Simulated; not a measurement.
# Nb (Im-3m): ballistic conductance, part 2 of 3

Is Nb (Im-3m) a good ballistic conductor?

unnamed code; plane-wave DFT, PBE, PAW files; ballistic transport by layer matching (Landauer), zero bias.

So far, lead conductance per cell (G₀): step 3 (current along the normal of (100)) 2.69.

### Step 4. Current along the normal of (110)

The cell is set up so that its first two vectors span the (110) plane. A perfect crystal passes every channel, so the count of right-moving states at the Fermi level is the result.

This run holds the same structure in another cell (a 3.306 → 2.863 Å, b 3.306 → 2.863 Å, c 3.306 → 4.676 Å, γ 90.0 → 109.5°).

Input file input.yaml:

```yaml
crystal:
  lattice:
    - [2.8633397925, 0.0, 0.0]
    - [-0.9544465975, 2.6995826455, 0.0]
    - [0.0, 0.0, 4.6758143013]
  atoms:
    - { symbol: Nb, position: [0.0, 0.0, 0.0] }
    - { symbol: Nb, position: [0.5, 0.5, 0.5] }
hamiltonian:
  xc: pbe
scf:
  occupations: { method: fermi_dirac, width: 0.1 }
kpoints:
  mp_grid: { grid: [15, 15, 9] }
output:
  transmission:
    leads: [[0, 0]]
    kmesh: [30, 30]
    e_range: [-0.27, 0.27]
    de: 0.036
```

Started as:

```console
$ dft run input.yaml --threads 8 --pin off --max-ram 14336MiB --backend cpu --events-out ev --progress --plain --runs-dir out
```

Numbers of over 12 decimals in the logs are rounded to 6 here.

Log:

```text
[...]
Crystal: 2 atoms, lattice volume = 36.143 Å³
Basis set: ecut = 420 eV, 729 PW (Γ)
Bands: 17, of which v1, the nominal top of the filled ones, is band 13 counted from 1 (12 counted from 0)
Symmetry: 16 space group operations
[...]
k-points: 320 of 2025
[...]
SCF iter   1: F=—  HF=-9104.616386 eV  |F-HF|=—  |Δ(HF+E_count)|=         —  Δρ=3.56e-3  dr2=3.63e-3  ethr=1.77e-3  ⟨swp⟩=5.1  Hψ=23572  notcnv=0
[...]
SCF iter   6: F=-9104.615920 eV  HF=-9104.615920 eV  |F-HF|=1.66e-9  |Δ(HF+E_count)|=   2.25e-8  Δρ=2.92e-6  dr2=2.03e-9  ethr=2.08e-10  ⟨swp⟩=1.0  Hψ=15710  notcnv=0
SCF 1 converged in 6 iterations: F = -9104.615920 eV  dr2 = 2.03e-9
[...]
transmission: 200 of 1928 steps passed
transmission: 392 of 1928 steps passed
[...]
transmission: 1928 of 1928 steps passed
SCF converged after 6 iterations
Free energy (F): -9104.615920 eV
[...]
Internal energy: -9104.518494 eV  (E = F + TS)
E sigma→0 (E₀):  -9104.567207 eV
Entropy (-TS):   -0.097426 eV (-48.713 meV/atom)
Fermi energy:    17.727759 eV
[...]
--- Band table (eV; the first three rows and the last of 320) ---
  k-point 0: bands = [... 9 lower, 14.0067, 16.0589, 18.0745, 18.0746, 18.0749, 19.9851, 20.9726, 20.9733]
  k-point 1: bands = [... 9 lower, 14.0445, 16.1073, 17.9961, 18.0566, 18.1962, 19.6307, 20.8498, 20.9727]
  k-point 2: bands = [... 9 lower, 14.1282, 16.2499, 17.7781, 17.9803, 18.5567, 18.8787, 20.5852, 20.9733]
  k-point 319: bands = [... 9 lower, 14.9959, 15.5476, 16.3366, 18.0475, 19.0780, 19.3505, 19.7201, 23.4549]
--- Transmission ---
  basis      : 67 plane waves across, 8 finite elements along
  points     : 241, standing for a mesh of 30 x 30
[...]
crystal 0  : Nb2, at the sites [0, 0], period 4.6758 Å: whole cells are its period
[...]
filled         : 23.2 meV over the level at which it is neutral
    channels       : 1.798889e0 a spin
[...]
slowest decay  : 0.0221 /Å at (-0.4000, 0.1333)
```

Elapsed: 49 s, on 8 threads of Arm Neoverse V2, shared host; peak memory 0.46 GiB.

This step gave:

| Property | Result |
| --- | --- |
| free energy | -9104.6159 eV |
| energy at zero smearing | -9104.5672 eV |
| cell area | 7.730 Å² |
| ballistic conductance of the lead | 1.83e15 S/m² |
| estimated errors of the lead's conductance | 0, 4.2, 1.8 % (band edges, k-mesh, distance from neutral) |
| lead conductance per cell | 1.829 G₀ |

Per spin. The open channels, zone mean, lead by energy, zero at the Fermi level:

```
energy (eV)  open channels, zone mean, lead
     -0.270                            2.17
     -0.234                            2.25
     -0.198                            2.20
     -0.162                            2.15
     -0.126                            2.11
     -0.090                            1.95
     -0.054                            1.92
     -0.018                            1.85
      0.018                            1.80
      0.054                            1.78
      0.090                            1.72
      0.126                            1.65
      0.162                            1.61
      0.198                            1.50
      0.234                            1.43
      0.270                            1.34
```

Open channels over k1 and k2. At -0.0180 eV from the Fermi level (the log's summary may quote the solved energy on the other side of it).

Ten even steps from '_' (0.00) to '@' (3.73), each cell a mean:
```
++++++++++++++::::++--++++++++++++++++++**%%::::++++++++++++
++++++++++++++::::++__++++++++++++++++**%%%%::::++++++++++++
++++++++++++++::::++__..==++++++++++++%%%%%%::::--++++++++++
++++++++++++++::::==++..__--++++++++++%%%%**::::::::==++++++
--------------::::::++++____::::::::::====::::::::::::------
------------::::::--++**__........__------::::::::----------
**++------++------@@%%@@##******%%**%%**++--::::==%%%%%%%%**
++++----__..++++++@@%%@@%%######%%%%%%%%##++::::%%%%%%%%**++
++++++++++..______**@@%%%%%%%%%%%%%%%%%%%%##::__++++++++++++
++++++++++++::____%%++%%%%%%%%%%%%%%%%%%%%**____++++++++++++
++++++++++++++____%%++%%%%%%%%%%%%%%%%%%**%%____++++++++++++
++++++++++++++____##%%%%%%%%%%%%%%%%%%%%++%%____--++++++++++
++++++++++++++__..**%%%%%%%%%%%%%%%%%%%%%%**______::++++++++
++++++########::::++##%%%%%%%%######%%@@%%@@======__..++++++
****%%%%%%%%**::::==++##%%##%%******%%%%%%%%======++......++
============::::::::----==::--------::##**++::::::----------
--------::::::::::::----..____________++++::::::------------
++++++++--::::::::==%%%%++++++++++::__--++--::::++++++++++++
++++++++++==::::::%%%%%%++++++++++++--__..++::::++++++++++++
++++++++++++++::::%%%%##++++++++++++++++__++::::++++++++++++
++++++++++++++::::%%**++++++++++++++++++::++::::++++++++++++
++++++++++++++::::%%++++++++++++++++++++++##::::++++++++++++
```
Columns: k1 (b1) from -0.5 to 0.467; rows upwards: k2 (b2) from -0.5 to 0.467.

K parallel (0, 0); listed up to 1.5 Å⁻¹. Im kz of the slowest decaying states against energy, zero at the Fermi level:

```csv
energy (eV),decay 1 (Å⁻¹),decay 2 (Å⁻¹),decay 3 (Å⁻¹),decay 4 (Å⁻¹)
-0.270,0.134,0.333,0.727,1.15
-0.234,0.118,0.323,0.716,1.15
-0.198,0.0993,0.313,0.704,1.15
-0.162,0.0741,0.303,0.693,1.14
-0.126,0.0301,0.292,0.680,1.14
-0.090,0.281,0.667,1.14,-
-0.054,0.269,0.654,1.13,-
-0.018,0.257,0.640,1.13,-
0.018,0.244,0.625,1.12,-
0.054,0.230,0.610,1.12,-
0.090,0.216,0.593,1.12,-
0.126,0.200,0.576,1.11,-
0.162,0.183,0.556,1.11,-
0.198,0.165,0.535,1.10,-
0.234,0.143,0.511,1.10,-
0.270,0.118,0.483,1.09,-
```

The ballistic conductance of the lead is 1.8e15 S/m², 4.0 % under the 1.9e15 S/m² of the last finished run, within the error estimates, leads' steps apart, of 3 and 4.2 %.

### Step 5. Current along the normal of (111)

The cell is set up so that its first two vectors span the (111) plane. A perfect crystal passes every channel, so the count of right-moving states at the Fermi level is the result.

System of this step: Nb. It takes space group Im-3m (No. 229, cubic). The conventional cell has a = 3.306 Å, b = 3.306 Å, c = 3.306 Å, α = 90.00°, β = 90.00°, γ = 90.00°. Nb has 8 Nb at 2.86 Å nearest. built on the (1 1 1) plane.

Input file input.yaml:

```yaml
crystal:
  lattice:
    - [4.6758143013, 0.0, 0.0]
    - [-2.3379071506, 4.0493739683, 0.0]
    - [0.0, 0.0, 2.8633397925]
  atoms:
    - { symbol: Nb, position: [0.0, 0.0, 0.0] }
    - { symbol: Nb, position: [0.3333333333, 0.6666666667, 0.3333333333] }
    - { symbol: Nb, position: [0.6666666667, 0.3333333333, 0.6666666667] }
hamiltonian:
  xc: pbe
scf:
  occupations: { method: fermi_dirac, width: 0.1 }
kpoints:
  mp_grid: { grid: [10, 10, 14] }
output:
  transmission:
    leads: [[0, 0]]
    kmesh: [20, 20]
    e_range: [-0.27, 0.27]
    de: 0.036
```

Log:

```text
[...]
Crystal: 3 atoms, lattice volume = 54.215 Å³
Basis set: ecut = 420 eV, 1071 PW (Γ)
Bands: 24, of which v1, the nominal top of the filled ones, is band 20 counted from 1 (19 counted from 0)
Symmetry: 36 space group operations
[...]
k-points: 160 of 1400
[...]
SCF iter   1: F=—  HF=-13656.924741 eV  |F-HF|=—  |Δ(HF+E_count)|=         —  Δρ=3.69e-3  dr2=5.67e-3  ethr=1.77e-3  ⟨swp⟩=5.0  Hψ=15269  notcnv=0
[...]
SCF iter   6: F=-13656.923238 eV  HF=-13656.923238 eV  |F-HF|=8.46e-10  |Δ(HF+E_count)|=   9.94e-9  Δρ=1.67e-6  dr2=1.10e-9  ethr=8.26e-11  ⟨swp⟩=1.0  Hψ=10745  notcnv=0
SCF 1 converged in 6 iterations: F = -13656.923238 eV  dr2 = 1.10e-9
[...]
transmission: 30 of 264 steps passed
transmission: 54 of 264 steps passed
[...]
transmission: 264 of 264 steps passed
SCF converged after 6 iterations
Free energy (F): -13656.923238 eV
[...]
Internal energy: -13656.775130 eV  (E = F + TS)
E sigma→0 (E₀):  -13656.849184 eV
Entropy (-TS):   -0.148108 eV (-49.369 meV/atom)
Fermi energy:    17.724745 eV
[...]
--- Band table (eV; the first three rows and the last of 160) ---
  k-point 0: bands = [... 16 lower, 16.8520, 16.8520, 16.8520, 18.0730, 18.0747, 18.0747, 20.9725, 20.9725]
  k-point 1: bands = [... 16 lower, 16.5053, 16.9758, 16.9758, 18.0085, 18.0085, 18.2315, 20.9063, 20.9063]
  k-point 2: bands = [... 16 lower, 16.6747, 16.9097, 16.9097, 17.8019, 17.8019, 18.7085, 20.7824, 20.7824]
  k-point 159: bands = [... 16 lower, 16.9566, 16.9566, 17.5781, 17.5781, 17.6727, 19.3577, 19.7472, 19.7472]
--- Transmission ---
  basis      : 163 plane waves across, 6 finite elements along
  points     : 44, standing for a mesh of 20 x 20
[...]
crystal 0  : Nb3, at the sites [0, 0], period 2.8633 Å: whole cells are its period
[...]
filled         : 21.7 meV over the level at which it is neutral
    channels       : 4.372500e0 a spin
[...]
```

Run time: 92 s. Hardware: 8 threads; peak memory 0.68 GiB.

Numbers from this step:

```yaml
free_energy: -13656.9232 eV
energy_at_zero_smearing: -13656.8492 eV
fermi_energy: 17.72 eV
cell_area: 18.93 Å²
ballistic_conductance_of_the_lead: 1.84e15 S/m²
estimated_errors_of_the_lead_s_conductance: 0, 2.8, 2.2 % (band edges, k-mesh, distance from neutral)
lead_conductance_per_cell: 4.497 G₀
```

Per spin. Open channels, zone mean, lead against energy, zero at the Fermi level:

```
energy (eV)  open channels, zone mean, lead
     -0.270                            5.44
     -0.234                            5.45
     -0.198                            5.44
     -0.162                            5.23
     -0.126                            5.09
     -0.090                            4.93
     -0.054                            4.78
     -0.018                            4.57
      0.018                            4.37
      0.054                            4.30
      0.090                            4.13
      0.126                            4.04
      0.162                            3.85
      0.198                            3.71
      0.234                            3.58
      0.270                            3.31
```

Open channels over k1 and k2. At -0.0180 eV from the Fermi level (the log's summary may quote the solved energy on the other side of it).

Values, 12 rows by 16 columns, each cell a mean:
```
4.00 4.16 4.40 4.40 5.32 4.92 4.56 4.40 4.32 4.00 4.00 4.48 4.56 4.32 4.56 4.00
4.00 4.40 5.00 5.00 5.28 5.76 5.40 5.00 4.96 4.56 4.08 4.48 5.08 3.24 4.44 4.68
4.60 5.00 5.24 5.00 5.00 5.40 5.76 5.12 5.00 5.00 5.12 4.72 4.40 4.08 4.80 4.16
4.12 4.92 5.76 5.52 5.32 5.00 3.80 3.96 5.00 5.16 5.76 5.52 5.12 4.24 4.24 4.48
4.00 4.48 5.20 5.20 5.40 3.64 3.16 3.00 3.40 3.48 4.92 5.32 5.12 4.56 4.08 4.00
4.00 4.40 5.00 5.00 5.00 4.68 3.48 3.00 3.00 3.00 4.20 5.00 5.00 5.00 4.76 4.12
4.00 4.00 4.36 4.92 5.00 5.16 3.96 3.00 3.00 3.00 3.00 3.96 5.32 5.00 5.00 4.20
4.04 4.12 4.12 4.20 5.60 5.76 5.52 4.72 4.36 3.24 3.96 4.60 5.76 5.68 5.68 4.48
4.56 4.72 5.44 4.32 5.00 5.40 5.40 5.00 5.00 4.92 5.28 5.12 5.00 5.16 5.52 5.12
4.08 4.32 3.48 3.00 4.72 4.24 4.36 4.92 5.00 5.00 5.60 5.52 5.00 5.00 5.00 4.20
4.04 4.28 4.88 3.60 5.36 4.24 4.00 4.16 4.80 4.80 5.28 5.28 5.44 4.80 4.80 4.16
4.00 4.00 4.24 4.08 4.56 4.24 4.00 4.00 4.00 4.00 4.00 4.32 4.80 4.00 4.00 4.00
```
Columns: k1 (b1) from -0.5 to 0.45; rows upwards: k2 (b2) from -0.5 to 0.45.

K parallel (0, 0); listed up to 1.5 Å⁻¹. Table of Im kz of the slowest decaying states by energy, zero at the Fermi level:

```
energy (eV)  decay 1 (Å⁻¹)  decay 2 (Å⁻¹)  decay 3 (Å⁻¹)  decay 4 (Å⁻¹)
     -0.270          0.232          0.311          0.328          0.995
     -0.234          0.239          0.302          0.338          0.986
     -0.198          0.246          0.292          0.348          0.978
     -0.162          0.252          0.282          0.357          0.969
     -0.126          0.259          0.272          0.366          0.960
     -0.090          0.261          0.265          0.374          0.952
     -0.054          0.250          0.271          0.383          0.942
     -0.018          0.239          0.276          0.390          0.933
      0.018          0.227          0.282          0.398          0.924
      0.054          0.214          0.287          0.405          0.914
      0.090          0.200          0.292          0.412          0.904
      0.126          0.186          0.297          0.419          0.894
      0.162          0.170          0.302          0.425          0.883
      0.198          0.153          0.307          0.431          0.872
      0.234          0.133          0.311          0.437          0.861
      0.270          0.110          0.315          0.443          0.850
```

The ballistic conductance of the lead is 1.8e15 S/m², 0.35 % over the 1.8e15 S/m² of the last finished run, within the error estimates, leads' steps apart, of 4.2 and 2.8 %.

### Step 6. Sums over the Fermi surface

This step: plane-wave DFT, PBE, PAW files; ballistic transport by layer matching (Landauer), zero bias; Drude sums at 300 K from the states by energy.

Numbers from this step:

* neutral level: -0.01968 eV from the run's Fermi level
* DOS at the Fermi level: 1.482 states/eV a cell
* DOS at the Fermi level per atom: 1.482 states/eV an atom
* plasma energies: 9.105, 9.105, 9.105 eV
* r.m.s. Fermi speed: 621884 m/s
* resistivity × relaxation time, principal values: 5.90e-22, 5.90e-22, 5.90e-22 Ω m s
* resistivity × relaxation time: 5.90e-22 Ω m s

Conductivity over relaxation time, 300 K, Cartesian axes of the cell (S/(m s)):

```
1694080000000000000000                  -3829                   3829
                 -3829 1694080000000000000000                   3829
                  3829                   3829 1694080000000000000000
```

Density of states, thermal kernel of 300 K against energy, zero at the neutral level; read off at these points:

```
energy (eV)  density of states, thermal kernel of 300 K (states/eV a cell)
      -1.50                                                           1.93
      -1.35                                                           2.47
      -1.20                                                           1.75
      -1.05                                                           1.35
      -0.95                                                           1.21
      -0.80                                                           1.13
      -0.65                                                           1.16
      -0.50                                                           1.29
      -0.35                                                           1.86
      -0.25                                                           2.24
      -0.20                                                           2.19
      -0.05                                                           1.63
       0.00                                                           1.48
       0.05                                                           1.37
       0.20                                                           1.16
       0.35                                                          0.829
       0.50                                                          0.571
       0.65                                                          0.517
       0.80                                                          0.486
       0.95                                                          0.471
       1.05                                                          0.468
       1.20                                                          0.473
       1.35                                                          0.492
       1.50                                                          0.529
```

The squared plasma energy, xx = yy = zz by chemical potential, zero at the neutral level:

chemical potential (eV), squared plasma energy, xx = yy = zz (eV²) and a bar from the least value:
```
    -1.50       36.5 
    -1.40       42.2 ####
    -1.30       45.2 #####
    -1.20       46.4 ######
    -1.10       46.8 ######
    -1.00       46.8 ######
    -0.90       46.9 #######
    -0.80       47.4 #######
    -0.65       49.5 ########
    -0.55       51.0 #########
    -0.45       58.0 ##############
    -0.35       69.8 #####################
    -0.25       79.6 ###########################
    -0.15       84.2 ##############################
    -0.05       84.0 ##############################
     0.00       82.9 #############################
     0.05       81.4 ############################
     0.15       77.5 ##########################
     0.25       72.4 #######################
     0.35       66.9 ###################
     0.45       63.1 #################
     0.55       60.4 ###############
     0.65       58.1 ##############
     0.80       55.4 ############
     0.90       54.1 ###########
     1.00       53.1 ##########
     1.10       52.4 ##########
     1.20       52.0 ##########
     1.30       51.9 ##########
     1.40       52.1 ##########
     1.50       52.6 ##########
```

The last column is rho x lambda for a spherical Fermi surface alone. Sharvin, by row:

| run | G per area (S/m²) | 0.75 / (G per area) (Ω m²) |
| --- | --- | --- |
| hkl100 | 1.91e15 | 3.93e-16 |
| hkl110 | 1.83e15 | 4.09e-16 |
| hkl111 | 1.84e15 | 4.08e-16 |

### Step 7. Transmission mesh of span 20 Å

This rung of the mesh ladder takes 8×8 points.

This step: plane-wave DFT, PBE, PAW files; ballistic transport by layer matching (Landauer), zero bias.

System of this step: Nb. Symmetry: Im-3m, No. 229, cubic system. Conventional cell: a = 3.306 Å, b = 3.306 Å, c = 3.306 Å, α = 90.00°, β = 90.00°, γ = 90.00°. Nearest to Nb lie 8 Nb at 2.86 Å. built on the (1 1 0) plane.

Input file input.yaml:

```yaml
crystal:
  lattice:
    - [2.8633397925, 0.0, 0.0]
    - [-0.9544465975, 2.6995826455, 0.0]
    - [0.0, 0.0, 4.6758143013]
  atoms:
    - { symbol: Nb, position: [0.0, 0.0, 0.0] }
    - { symbol: Nb, position: [0.5, 0.5, 0.5] }
hamiltonian:
  xc: pbe
scf:
  occupations: { method: fermi_dirac, width: 0.1 }
kpoints:
  mp_grid: { grid: [15, 15, 9] }
output:
  transmission: { leads: [[0, 0]], kmesh: [8, 8], e_range: [-0.27, 0.27], de: 0.036 }
```

Log:

```text
[...]
Crystal: 2 atoms, lattice volume = 36.143 Å³
Basis set: ecut = 420 eV, 729 PW (Γ)
Bands: 17, of which v1, the nominal top of the filled ones, is band 13 counted from 1 (12 counted from 0)
Symmetry: 16 space group operations
[...]
k-points: 320 of 2025
[...]
SCF iter   1: F=—  HF=-9104.616386 eV  |F-HF|=—  |Δ(HF+E_count)|=         —  Δρ=3.56e-3  dr2=3.63e-3  ethr=1.77e-3  ⟨swp⟩=5.1  Hψ=23572  notcnv=0
[...]
SCF iter   6: F=-9104.615920 eV  HF=-9104.615920 eV  |F-HF|=1.66e-9  |Δ(HF+E_count)|=   2.25e-8  Δρ=2.92e-6  dr2=2.03e-9  ethr=2.08e-10  ⟨swp⟩=1.0  Hψ=15710  notcnv=0
SCF 1 converged in 6 iterations: F = -9104.615920 eV  dr2 = 2.03e-9
[...]
transmission: 24 of 168 steps passed
transmission: 40 of 168 steps passed
[...]
transmission: 168 of 168 steps passed
SCF converged after 6 iterations
Free energy (F): -9104.615920 eV
[...]
Internal energy: -9104.518494 eV  (E = F + TS)
E sigma→0 (E₀):  -9104.567207 eV
Entropy (-TS):   -0.097426 eV (-48.713 meV/atom)
Fermi energy:    17.727759 eV
[...]
--- Band table (eV; the first three rows and the last of 320) ---
  k-point 0: bands = [... 9 lower, 14.0067, 16.0589, 18.0745, 18.0746, 18.0749, 19.9851, 20.9726, 20.9733]
  k-point 1: bands = [... 9 lower, 14.0445, 16.1073, 17.9961, 18.0566, 18.1962, 19.6307, 20.8498, 20.9727]
  k-point 2: bands = [... 9 lower, 14.1282, 16.2499, 17.7781, 17.9803, 18.5567, 18.8787, 20.5852, 20.9733]
  k-point 319: bands = [... 9 lower, 14.9959, 15.5476, 16.3366, 18.0475, 19.0780, 19.3505, 19.7201, 23.4549]
--- Transmission ---
  basis      : 67 plane waves across, 8 finite elements along
  points     : 21, standing for a mesh of 8 x 8
[...]
crystal 0  : Nb2, at the sites [0, 0], period 4.6758 Å: whole cells are its period
[...]
filled         : 69.0 meV over the level at which it is neutral
    channels       : 1.671875e0 a spin
[...]
slowest decay  : 0.1046 /Å at (-0.3750, 0.1250)
```

Run time: 5 s. Hardware: 8 threads; peak memory 0.46 GiB; 25 s of CPU time.

The run finished with changed settings (output.transmission.kmesh = [8, 8]); it serves as a test.

[end of part 2 of 3]

[Logs are printed without paths, hosts, clocks, repeated set-up lines and the standing remarks that a program may print on its own settings, such as how far it seeks lower states.]

[Hosts, paths, dates, database ids (printed as entryN), source tags and the programs' standing remarks are cut or masked in the printed files.]
